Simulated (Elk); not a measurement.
# InCo3N: which magnetic order is lowest, part 2 of 3

Wanted: the moments of InCo3N and the energy of each order that was tried.

Elk 11.2.3 (patched build); PBE; all-electron APW+lo, Dirac cores, scalar-relativistic bands.

So far, largest spin moment in the muffin-tin sphere (μB): step 2 (run 1 (ferro +++)) 0.909.

## (3) Start 2: ferri ++-

An opposed order shows whether the pairs that it reverses prefer unlike signs.

elk.in

```
tasks
  0

xctype
  20

rgkmax
  7.0

nempty
  14

swidth
  0.002

reducebf
  0.5

epsengy
  1e-05

maxscl
  100

lmaxi
  2

spinpol
  .true.

sppath
  './'

avec
  7.23217349094 0.00000000000 0.00000000000
  0.00000000000 7.23217349094 0.00000000000
  0.00000000000 0.00000000000 7.23217349094

atoms
  3
  'In.in'
  1
  0.0000000000 0.0000000000 0.0000000000   0.000000 0.000000 0.000000
  'Co.in'
  3
  0.5000000000 0.5000000000 0.0000000000   0.000000 0.000000 -0.100000
  0.5000000000 0.0000000000 0.5000000000   0.000000 0.000000 -0.100000
  0.0000000000 0.5000000000 0.5000000000   0.000000 0.000000 0.100000
  'N.in'
  1
  0.5000000000 0.5000000000 0.5000000000   0.000000 0.000000 0.000000

ngridk
  6 6 6
```

Command:

```bash
OMP_NUM_THREADS=4 elk
```

Numbers of over 12 decimals in the logs are rounded to 6 here.

Log:

```text
Warning(gndstate): core states of species 1 leak from the muffin-tin :   0.1318401238E-03
Warning(gndstate): core states of species 2 leak from the muffin-tin :   0.3018676884E-02

--- INFO.OUT ---
┌─────────────────────────┐
│ Elk code version 11.2.3 │
└─────────────────────────┘

All units are atomic (Hartree, Bohr, etc.)

┌─────────────────────────────────────────────────┐
│ Ground-state run starting from atomic densities │
└─────────────────────────────────────────────────┘

Lattice vectors :
   7.232173491       0.000000000       0.000000000
   0.000000000       7.232173491       0.000000000
   0.000000000       0.000000000       7.232173491

Species : 1 (In)
 parameters loaded from : In.in
 name : indium
 nuclear charge    :   -49.00000000
 electronic charge :    49.00000000
 atomic mass :    209300.4102
 muffin-tin radius :    2.600000000
 number of radial points in muffin-tin :   1193
 inner part over the whole radius :   0.9943151076E-02
 number on inner part of muffin-tin    :    850
 approximate nuclear radius :   0.8768807633E-04
 number of mesh points to nuclear radius :    427
 atomic positions (lattice), magnetic fields (Cartesian) :
  1 :   0.00000000  0.00000000  0.00000000    0.00000000  0.00000000  0.00000000

Species : 2 (Co)
 parameters loaded from : Co.in
 name : cobalt
 nuclear charge    :   -27.00000000
 electronic charge :    27.00000000
 atomic mass :    107428.6517
 muffin-tin radius :    2.037763855
 number of radial points in muffin-tin :    993
 inner part over the whole radius :   0.9856053796E-02
 number on inner part of muffin-tin    :    697
 approximate nuclear radius :   0.7243775530E-04
 number of mesh points to nuclear radius :    337
 atomic positions (lattice), magnetic fields (Cartesian) :
  1 :   0.50000000  0.50000000  0.00000000    0.00000000  0.00000000 -0.10000000
  2 :   0.50000000  0.00000000  0.50000000    0.00000000  0.00000000 -0.10000000
  3 :   0.00000000  0.50000000  0.50000000    0.00000000  0.00000000  0.10000000

Species : 3 (N)
 parameters loaded from : N.in
 name : nitrogen
 nuclear charge    :   -7.000000000
 electronic charge :    7.000000000
 atomic mass :    25532.65216
 muffin-tin radius :    1.528322891
 number of radial points in muffin-tin :    593
 inner part over the whole radius :   0.9942677584E-02
 number on inner part of muffin-tin    :    405
 approximate nuclear radius :   0.4939692610E-04
 number of mesh points to nuclear radius :    171
 atomic positions (lattice), magnetic fields (Cartesian) :
  1 :   0.50000000  0.50000000  0.50000000    0.00000000  0.00000000  0.00000000

Total number of atoms per unit cell :    5
Total muffin-tin volume :    194.9091933
 ratio of muffin-tin to unit cell volume :   0.5152592734

Spin treatment :
 spin-polarised
 global magnetic field (Cartesian) :    0.000000000       0.000000000       0.000000000
 collinear magnetisation in z-direction

Number of Bravais lattice symmetries :   48
Number of crystal symmetries         :   16
Crystal has inversion symmetry
Real symmetric eigensolver will be used

k-point grid :      6     6     6
k-point offset :    0.000000000       0.000000000       0.000000000
k-point set is reduced with full crystal symmetry group
Total number of k-points :       40

Muffin-tin radius times maximum |G+k| :    7.000000000
 using average radius
Maximum |G+k| for APW functions       :    3.417429953
Maximum (1/2)|G+k|²                   :    5.839413740
Maximum |G| for potential and density :    12.00000000
Constant for pseudocharge density :    8
 order of it for each species :   15  15  15
 order of it for pair densities of each species (exact exchange by exxq0 0: 15) :   15   9   4
Radial integration step length :    1

G-vector grid sizes :     28    28    28
Number of G-vectors :    11067

Maximum angular momentum used for
 APW functions            :    8
 outer part of muffin-tin :    6
 inner part of muffin-tin :    2

Number of empty states         :     70
Total number of valence states :    210
Total number of core states    :     68

Third-order local-orbitals added for an l without core states : T
Total number of local-orbitals :     91

Exchange-correlation functional :     20     0     0
 Perdew-Burke-Ernzerhof, Phys. Rev. Lett. 77, 3865 (1996)
 gradient requirement :    1
 generalised gradient approximation (GGA)

Smearing type :    3
 Fermi-Dirac
Smearing width :   0.2000000000E-02
Effective electronic temperature (K) :    631.5500496

Mixing type :    3
 Broyden mixing, J. Phys. A: Math. Gen. 17, L317 (1984)

Kohn-Sham potential initialised from atomic data

┌──────────────────────────────┐
│ Self-consistent loop started │
└──────────────────────────────┘

┌─────────────────┐
│ Loop number : 1 │
└─────────────────┘

Energies :
 Fermi                       :     0.244527
 sum of occupied eigenvalues :     -5980.7188081994
 electron kinetic            :      10478.029545387
 core electron kinetic       :      9852.0415689874
 Coulomb                     :     -20250.965632645
 Coulomb potential           :     -15995.889160702
 nuclear-nuclear             :     -1450.9795139772
 electron-nuclear            :     -21650.307538143
 Hartree                     :      2850.3214194754
 Madelung                    :     -12253.021052294
 xc potential                :     -462.58917912817
 xc effective B-field        :    -0.157878
 external B-field            :      0.000000
 exchange                    :     -339.82806449254
 correlation                 :     -6.741878
 electron entropic           :    -0.25738164735804E-02
 total energy                :     -10119.508603528
 (external B-field energy excluded from total)

Density of states at Fermi energy :    196.9352259
 (states/Hartree/unit cell)

Estimated indirect band gap :   0.9755494939E-04
 from k-point 1 to k-point 32
Estimated direct band gap   :   0.1761239007E-02
 at k-point 34

Charges :
 core                        :    68.00000000
 valence                     :    69.00000000
 interstitial                :    7.083885868
 muffin-tins (core leakage)
  species : 1 (In)
   atom 1                    :    47.21968053     (  0.1423948505E-03)
  species : 2 (Co)
   atom 1                    :    25.47420269     (  0.3039330251E-02)
   atom 2                    :    25.47420269     (  0.3039330251E-02)
   atom 3                    :    25.50883669     (  0.3039330251E-02)
  species : 3 (N)
   atom 1                    :    6.239191531     (  0.2996986574E-05)
 total in muffin-tins        :    129.9161141
 total calculated charge     :    136.9902739
 total charge                :    137.0000000
 error                       :   0.9726051644E-02

Moments :
 interstitial                :  -0.1048863445
 muffin-tins
  species : 1 (In)
   atom 1                    :  -0.5090357882E-01
  species : 2 (Co)
   atom 1                    :    1.545368039
   atom 2                    :    1.545368039
   atom 3                    :   -1.550198657
  species : 3 (N)
   atom 1                    :   0.1059590955E-01
 total in muffin-tins        :    1.500229752
 total moment                :    1.395343408

[... earlier loops left out ...]

┌──────────────────┐
│ Loop number : 45 │
└──────────────────┘

Energies :
 Fermi                       :     0.376517
 sum of occupied eigenvalues :     -5966.1373020424
 electron kinetic            :      10477.789976253
 core electron kinetic       :      9851.8293686379
 Coulomb                     :     -20250.030853511
 Coulomb potential           :     -15993.429247694
 nuclear-nuclear             :     -1450.9795139772
 electron-nuclear            :     -21650.665578439
 Hartree                     :      2851.6142389048
 Madelung                    :     -12253.316229664
 xc potential                :     -450.46747258702
 xc effective B-field        :    -0.30557303886508E-01
 external B-field            :      0.000000
 exchange                    :     -339.41062152431
 correlation                 :     -6.758442
 electron entropic           :    -0.19009930288002E-02
 total energy                :     -10118.411841979
 (external B-field energy excluded from total)

Density of states at Fermi energy :    145.3407437
 (states/Hartree/unit cell)

Estimated indirect band gap :   0.4675937430E-03
 from k-point 27 to k-point 29
Estimated direct band gap   :   0.9620317753E-03
 at k-point 36

Charges :
 core                        :    68.00000000
 valence                     :    69.00000000
 interstitial                :    7.357457271
 muffin-tins (core leakage)
  species : 1 (In)
   atom 1                    :    47.62733276     (  0.1318401238E-03)
  species : 2 (Co)
   atom 1                    :    25.42878435     (  0.3018676884E-02)
   atom 2                    :    25.42878435     (  0.3018676884E-02)
   atom 3                    :    25.42418019     (  0.3017253444E-02)
  species : 3 (N)
   atom 1                    :    5.733461080     (  0.3019177196E-05)
 total in muffin-tins        :    129.6425427
 total calculated charge     :    136.9903551
 total charge                :    137.0000000
 error                       :   0.9644905175E-02

Moments :
 interstitial                :  -0.1859590438E-01
 muffin-tins
  species : 1 (In)
   atom 1                    :  -0.1082399938E-01
  species : 2 (Co)
   atom 1                    :   0.5964951684
   atom 2                    :   0.5964951684
   atom 3                    :  -0.6618847519
  species : 3 (N)
   atom 1                    :   0.1622155976E-01
 total in muffin-tins        :   0.5365031452
 total moment                :   0.5179072408

┌──────────────────────────────┐
│ Self-consistent loop stopped │
└──────────────────────────────┘

Warning : core states of species 1 leak from the muffin-tin :   0.1318401238E-03

Warning : core states of species 2 leak from the muffin-tin :   0.3018676884E-02

Wrote STATE.OUT
```

Elapsed: 8.8 min, on 4 threads of Arm Neoverse V2, shared host; peak memory 0.45 GiB.

Spin moment in the muffin-tin sphere by atom:

```
atom  spin moment in the muffin-tin sphere (μB)
 In1                                     -0.011
 Co2                                      0.596
 Co3                                      0.596
 Co4                                     -0.662
  N5                                      0.016
```

Numbers from this step:

```yaml
density_of_states_at_the_fermi_level: 5.341 states/eV/cell
moment_between_the_spheres: -0.01860 μB
magnetization: 0.5179 μB
final_state: ferrimagnetic
```

It lies 43.8 meV a seeded atom over the first start, and its largest moment is 0.662 μB against 0.909 μB.

## (4) Start 3: no spin polarisation

A run without seeds gives the energy of the state without moments.

elk.in

```
tasks
  0

xctype
  20

rgkmax
  7.0

nempty
  14

swidth
  0.002

epsengy
  1e-05

maxscl
  100

lmaxi
  2

sppath
  './'

avec
  7.23217349094 0.00000000000 0.00000000000
  0.00000000000 7.23217349094 0.00000000000
  0.00000000000 0.00000000000 7.23217349094

atoms
  3
  'In.in'
  1
  0.0000000000 0.0000000000 0.0000000000   0.000000 0.000000 0.000000
  'Co.in'
  3
  0.5000000000 0.5000000000 0.0000000000   0.000000 0.000000 0.000000
  0.5000000000 0.0000000000 0.5000000000   0.000000 0.000000 0.000000
  0.0000000000 0.5000000000 0.5000000000   0.000000 0.000000 0.000000
  'N.in'
  1
  0.5000000000 0.5000000000 0.5000000000   0.000000 0.000000 0.000000

ngridk
  6 6 6
```

Command:

```bash
OMP_NUM_THREADS=4 elk
```

Log:

```text
Warning(gndstate): core states of species 1 leak from the muffin-tin :   0.1318066308E-03
Warning(gndstate): core states of species 2 leak from the muffin-tin :   0.3018791590E-02

--- INFO.OUT ---
┌─────────────────────────┐
│ Elk code version 11.2.3 │
└─────────────────────────┘

All units are atomic (Hartree, Bohr, etc.)

┌─────────────────────────────────────────────────┐
│ Ground-state run starting from atomic densities │
└─────────────────────────────────────────────────┘

Lattice vectors :
[...]
atom 3                    :    25.43045569     (  0.3018791590E-02)
  species : 3 (N)
   atom 1                    :    5.729617005     (  0.3017505203E-05)
 total in muffin-tins        :    129.6451497
 total calculated charge     :    136.9900585
 total charge                :    137.0000000
 error                       :   0.9941510904E-02

┌──────────────────────────────┐
│ Self-consistent loop stopped │
└──────────────────────────────┘

Warning : core states of species 1 leak from the muffin-tin :   0.1318066308E-03

Warning : core states of species 2 leak from the muffin-tin :   0.3018791590E-02

Wrote STATE.OUT

[key lines of the parts left out:]
total energy                :     -10118.409974969
```

The job ended after 13 s (4 threads; peak memory 0.15 GiB).

Numbers from this step:

```yaml
density_of_states_at_the_fermi_level: 8.062 states/eV/cell
final_state: non-magnetic (no spin polarisation)
```

It lies 60.7 meV a seeded atom over the first start.

## (5) Energies of the orders

These are free energies at a smearing of 0.0544 eV, so its entropy term is in the differences. They are divided by the number of seeded atoms, so that cells of unlike size compare.

Orders:

```
               start    final state  typed order kept  energy over the lowest (meV a seeded atom)  largest sphere moment (μB)  net moment (μB a primitive cell)  DOS at the Fermi level (states/eV a primitive cell)  mesh matched  CPU time (s)
           ferro +++  ferromagnetic               yes                                           0                      0.9091                              2.69                                                 2.74           yes         437.1
           ferri ++-  ferrimagnetic               yes                                       43.78                      0.6619                            0.5179                                                5.341           yes          2047
no spin polarisation   non-magnetic                 -                                       60.72                           0                                 0                                                8.062           yes         47.43
```

(Part 2 of 3 ends here.)

[Logs and program files are shortened in this print: banners, set-up blocks, solver, clock and traceback lines can be left out without a mark of their own.]

[Logs are printed without paths, hosts, clocks, repeated set-up lines and the standing remarks that a program may print on its own settings, such as how far it seeks lower states.]

[Hosts, paths, dates, database ids (printed as entryN), source tags and the programs' standing remarks are cut or masked in the printed files.]

[Where a cell is said to come from a database of computed structures, the database is the Materials Project.]
